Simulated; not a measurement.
# CaO (Fm-3m): Sb_O, q = +1, part 2 of 2

Aim: the structure, spin and electronic states of Sb_O in CaO (Fm-3m) with charge +1. The model is a cell of 54 host atoms with 1 O taken out and 1 Sb put in.

Plane-wave PAW DFT, r2SCAN; relaxation and single points of a defect supercell at fixed charge in a uniform background.

So far: The starting structure; Relaxation, r2SCAN.

## 3. Levels and charges at this geometry

Level of this step: plane-wave PAW DFT, r2SCAN; single point of a charged defect supercell on the structure relaxed with r2SCAN; PAW set soft_1.

The relaxed structure is kept and the sampling changed to a 2×2×2 shifted mesh. This run also reports how far each state near the gap is spread.

The sampling is now a 2×2×2 shifted mesh.

qp1.point/input.yaml

```yaml
crystal:
  checkpoint: "../qp1.relax_smeared.run"
  host: checkpoint
total_charge: 1
basis:
  ecutwfc: 500
  xc_grid: 2
hamiltonian:
  xc: r2scan
  pseudopotentials: { kind: paw, paw: { folder: soft_1 } }
kpoints:
  mp_grid: { grid: [2, 2, 2], shift: [0.5, 0.5, 0.5] }
scf:
  occupations: { method: fermi_dirac, width: 0.01 }
  max_iter: 60
output:
  forces: true
  eigenvalues: true
  charged_corrections:
    epsilon: 3.85
    static_epsilon: 16.67
    defect_position: [0.5, 0.5, 0.5]
  eigenstates: { localisation: true }
  populations: true
  band_densities: [{ bands: [v1, v1] }, { bands: [c1, c1] }]
  write_density: true
  write_potential: true
  volumetric_format: npy
checkpoint:
  read: "../qp1.relax_smeared.run"
  write: "../qp1.point.run"
  compress: false
  write_wavefunctions: false
  write_every: 100000
```

Command:

```bash
$ dft run input.yaml --threads 4 --pin off --max-ram 15073MiB --backend cpu --events-out ev --progress --plain --runs-dir out
```

Numbers of over 12 decimals in the logs are rounded to 6 here.

Log:

```text
[...]
crystal.checkpoint: the structure is that of <dir>, a `relax` run, at its step 10: its result, under r2scan at a charge of 1 e; 54 atoms read, 0 with a starting moment; crystal.structure_sha256 for this input is
[...]
Crystal: 54 atoms, lattice volume = 744.345 Å³
Basis set: ecut = 500 eV, 18883 PW (Γ), exchange–correlation on 150×150×150 points (8 copies of the dense FFT grid, shifted against one another)
Bands: 274, of which v1, the nominal top of the filled ones, is band 220 counted from 1 (219 counted from 0)
Symmetry: 1 space group operations
[...]
k-points: 4 of 8 (time reversal used)
[...]
Stability of the state it starts from, as read at its close in the unpolarized treatment: not read negative (Ritz values of 1 − χ₀K, real part plus size of imaginary part, from 1.0 to 1.2, by its mixing steps under no symmetry)
[...]
SCF iter  10: F=-70571.335413 eV  HF=-70571.335413 eV  |F-HF|=3.15e-8  |Δ(HF+E_count)|=   2.72e-8  Δρ=2.81e-6  dr2=7.39e-8  dr2_τ=2.67e-9  ethr=2.27e-11  ⟨swp⟩=20.0  Hψ=10159  notcnv=0
SCF 1 converged in 10 iterations: F = -70571.335413 eV  dr2 = 7.39e-8
[...]
SCF converged after 10 iterations
Free energy (F): -70571.335413 eV
[...]
Internal energy: -70571.316155 eV  (E = F + TS)
E sigma→0 (E₀):  -70571.325784 eV
Entropy (-TS):   -0.019259 eV (-0.357 meV/atom)
Fermi energy:    9.098529 eV
[...]
--- Forces (eV/Å), atoms counted from 1 ---
  atom   1  Ca    -0.00135255    -0.00113669    -0.00124739
  atom   2  O      0.00148575    -0.00163092    -0.00023231
  [... 9 atoms left out ...]
  atom  12  O      0.00865031    -0.00461798    -0.01045267
  [... 3 atoms left out ...]
  atom  16  O      0.01010302    -0.00966364    -0.00378038
  [... 7 atoms left out ...]
  atom  24  O     -0.00081815     0.00811384    -0.00990278
  [... 3 atoms left out ...]
  atom  28  Sb    -0.00190605    -0.00059297     0.00077696
  atom  29  Ca     0.02483106     0.03012425    -0.01180476
  [... 3 atoms left out ...]
  atom  33  Ca     0.02266069    -0.01401146     0.02987859
  [... 1 atom left out ...]
  atom  35  Ca     0.01572661    -0.02531969    -0.02430002
  [... 9 atoms left out ...]
  atom  45  Ca    -0.01395688     0.02425591     0.02435526
  [... 1 atom left out ...]
  atom  47  Ca    -0.02194804     0.01303538    -0.02876040
  [... 3 atoms left out ...]
  atom  51  Ca    -0.02313452    -0.03209973     0.01389820
  [... 3 atoms left out ...]
  max |Σ_I F_I| component: 5.58e-2 eV/Å
--- Charged-cell corrections in eV (Makov–Payne, q = +1.000 e, ε = 3.850 of the electrons, 16.670 with the ions) ---
[...]
E_corr1          = +0.595995  (monopole, q²α_M/2εL)
  F Makov-Payne    = n/a  (the rows are of the electrons' constant alone; dft place-levels tells what screens the charge)
[...]
--- Band table (eV) ---
[...]
[... further k-points left out ...]
--- Löwdin populations: 54 sites ---
  site symbol       q [e]
     0     Ca      8.3184
     1      O      7.3616
  [... 9 atoms left out ...]
    11      O      7.3314
  [... 3 atoms left out ...]
    15      O      7.3315
  [... 7 atoms left out ...]
    23      O      7.3310
  [... 3 atoms left out ...]
    27     Sb     15.9781
    28     Ca      8.3225
  [... 3 atoms left out ...]
    32     Ca      8.3225
  [... 1 atom left out ...]
    34     Ca      8.3225
  [... 9 atoms left out ...]
    44     Ca      8.3225
  [... 1 atom left out ...]
    46     Ca      8.3225
  [... 3 atoms left out ...]
    50     Ca      8.3225
  [... 3 atoms left out ...]
  spilling = 0.018106 (of n_electrons = 440.000000)
--- Band densities, each state counted as filled ---
  window                                       electrons  max residual (eV)  cut levels
  bands: [v1, v1]                               2.000000             2.4e-7           1
  bands: [c1, c1]                               2.000000             2.4e-7           1
```

The job ended after 97 s (4 threads of Arm Neoverse V2, shared host; peak memory 4.8 GiB; 6.3 min of CPU time).

Under r2SCAN at a 2×2×2 shifted mesh the largest force component on this structure is 0.03 eV/Å.

States next to the filling edge at the first k-point, on the run's own zero (eigenstates.tsv). The participation number counts the atoms that a state is spread over, of 54; bands count from 0.

```csv
spin,band,energy (eV),occupation,participation,largest share on,share
both,213,7.466,2.00,19.5,O20,0.09
both,214,7.466,2.00,19.6,O54,0.09
both,215,7.582,2.00,20.3,O2,0.07
both,216,7.689,2.00,20.1,O4,0.07
both,217,7.689,2.00,20.1,O20,0.07
both,218,9.074,1.84,4.1,Sb28,0.48
both,219,9.152,0.01,4.2,Sb28,0.47
both,220,9.153,0.01,4.2,Sb28,0.47
both,221,12.419,0.00,45.3,Ca35,0.04
both,222,12.419,0.00,45.3,Ca29,0.03
both,223,12.560,0.00,44.7,Ca29,0.03
```

Valence electrons by atom (Löwdin), nearest atoms first, with the excess over far atoms of the same element, which can also hold differences between inequivalent host sites (the log counts sites from 0):

```csv
atom,distance from the centre (Å),electrons,excess
Sb28,0.01,15.978,-
Ca35,2.70,8.322,-0.008
Ca47,2.70,8.322,-0.008
Ca51,2.71,8.322,-0.008
Ca29,2.71,8.322,-0.008
Ca33,2.71,8.322,-0.008
Ca45,2.71,8.322,-0.008
O12,3.41,7.331,-0.031
```

Electrostatic potential energy in the ac plane at fractional y = 0.500, through the centre, with atoms of O and Sb within 0.45 Å of it. With pseudopotentials it is smooth inside the atoms' cores, unlike the true potential.

Values in eV, 13 rows by 16 columns, each cell a mean:
```
 11  12  11  11   9  10  12  11  11  10  10  12  12  12  10  10
 11   1 -20  -1  11  11  10 -19 -12  10  11  12  -8 -17   7  11
 11  10 -13 -17  11  11  12  -2 -20   3  11  11   5 -20  -8  12
 10  10  11  11  13  12  11  12  12  12  11   9  10  11  11  12
 11  11  11  11  11  10   6   5  10  11  11  11  11  11  10  10
 11   4  -6   9  12   9  -9 -25 -15   5  11  13   1  -4  10  10
 11   4 -25 -15  12  11  -2 -27 -29 -16   9  12   0 -26 -10  12
 10  11   7   3  12  12  10  -1 -17 -13   6  11  12   6   4  12
 11  11  11  11  10  11  11  12  10   8  10  12  12  11  11  11
 11  10   6  11  10  10  12   8  11  12  11  13   8   8  11  10
 11   3 -26 -11  11  11  10 -20 -19   9  11  12  -8 -26  -1  11
 10  11  -1  -9  11  11  11   3 -13   4  11  10   9  -8  -4  12
 10  10  11  12  12  11  10  11  12  12  11  10  10  11  12  11
```
Columns run along a (10.2 Å; values clipped at the 3rd and 97th percentile), rows up along c (10.2 Å). Atoms in or near the plane, at fractional coordinates: O at (0.17, 0.16), O at (0.16, 0.50), O at (0.16, 0.83), O at (0.50, 0.16), Sb at (0.50, 0.50), O at (0.50, 0.84), O at (0.84, 0.16), O at (0.84, 0.50), O at (0.83, 0.83).

Valence density in the ac plane at fractional y = 0.500, through the centre, with atoms of O and Sb within 0.45 Å of it. It is the smooth field of the valence electrons, not physical close to the nuclei.

Ten steps, logarithmic in the rise over the least value, from '_' (0 e/Å³) to '@' (13 e/Å³), each cell a mean:
```
____......____________........____________......__________
__..--==--::..________::--==--::..______..::------..______
__::==**##**--..______::==**##++--..____..--++****==::____
__..--**%%%%**--..____..==##%%%%++::______::++%%%%##==::__
____::==##%%##==::______::++####**--..____..--**%%##++--..
______::==++++==::________::==++==--..______..--++++==--..
________..::::::..__________..::::....__________..::::..__
______________________......______________________________
____....____________..::::::::..__________......__________
__..------::..____..::--==++==--::..______::------..______
__::==**##++--..__..::--**%%%%**==::..__..::++****==::____
__..==**%%%%**--..__..--++%%@@@@**--::____::++##%%##++::__
____::++##%%**==..__..::==##@@@@##==::..__..--**%%##**--..
______::==++++--..____..::--++##**==::..____..--==++==--..
________..::::::..________..::------::..________..::::::..
____________________________............__________________
____......______________....______________......__________
__..::----::..________..----::..________..::------..______
__::==**##**--..______::==****++::______..--++****==::____
__..--**%%%%**--..____::==##%%##++::______::++##%%##==::__
____::==##%%##==::____..--**%%%%**--..____..--**%%##++--..
______::==++++==::______..--++**++--..______..--++++==--..
________..::::::..__________..::--::..__________..::::....
__________________________________________________________
```
Columns run along a (10.2 Å), rows up along c (10.2 Å). Atoms in or near the plane, at fractional coordinates: O at (0.17, 0.16), O at (0.16, 0.50), O at (0.16, 0.83), O at (0.50, 0.16), Sb at (0.50, 0.50), O at (0.50, 0.84), O at (0.84, 0.16), O at (0.84, 0.50), O at (0.83, 0.83).

From the caveats of place-levels on the r2SCAN run of this state at a 2×2×2 shifted mesh, each cut to its opening words:

- charge +1: it parts from the run at its places by a charge that spreads by about 1.7 Å along one vector (1.4 Å or more is wide), by the spins about the atoms, where the [...]
- charge +1: its alignment with the host at atomic sites is doubtful: the cell is too small to show whether the defect's potential has decayed: take a larger one

## 4. Results

| Quantity | Value |
| --- | --- |
| charge | +1 |
| total moment | none, the run has no spin polarisation |
| energy over the lowest state of this charge, uncorrected | 0.56 eV |
| energy gained in the first finished relaxation of this state as set up | 7.41 eV, from the randomly displaced start |
| largest displacement from the ideal sites | 0.31 Å |
| neighbours of Sb28 | Ca 2.71, Ca 2.71, Ca 2.71, Ca 2.71, Ca 2.71, Ca 2.71 Å |
| correction by place-levels, image charge and alignment (r2SCAN) | 0.59 eV |
| move of Sb28 off its site | 0.00 Å |
| states at the filling edge | filled in part |

At charge +1 the cell relaxes by 7.41 eV from its start (a figure that depends in part on that start) in its first finished relaxation; after the last one (r2SCAN) atoms stand up to 0.31 Å from the ideal sites. place-levels (r2SCAN) holds charge +1 at 2 μB (lowest) and 0 μB (0.55 eV over the lowest), and puts (+1/0) at 1.61 eV above the valence top, with a gap of 4.20 eV. Another run of this charge, with another spin or start, lies 0.56 eV lower under r2SCAN at a 2×2×2 shifted mesh, so this is not the ground state. The energy fell by 7.414 eV from the randomly displaced start; against the sites as typed, Ca35 ends farthest off, by 0.31 Å, once the mean shift is taken out. Under r2SCAN at a 2×2×2 shifted mesh, some levels at the filling edge are filled in part, under a smearing of 0.01 eV. Fixed occupations did not converge here, and a width of 0.01 eV did. Keep in mind: r2SCAN makes the gap too small and tends to spread out bound carriers; spin–orbit coupling, which can matter with heavy atoms, is left out.

[Logs are printed without paths, hosts, clocks, repeated set-up lines and the standing remarks that a program may print on its own settings, such as how far it seeks lower states.]

[Hosts, paths, dates, database ids (printed as entryN), source tags and the programs' standing remarks are cut or masked in the printed files.]

[A defect's name tells the site on which it was built; relaxed atoms can leave that site.]

[For some hosts the program warned that the k-mesh of the response run may be too coarse for force constants and the static dielectric constant; such warnings are not shown here.]
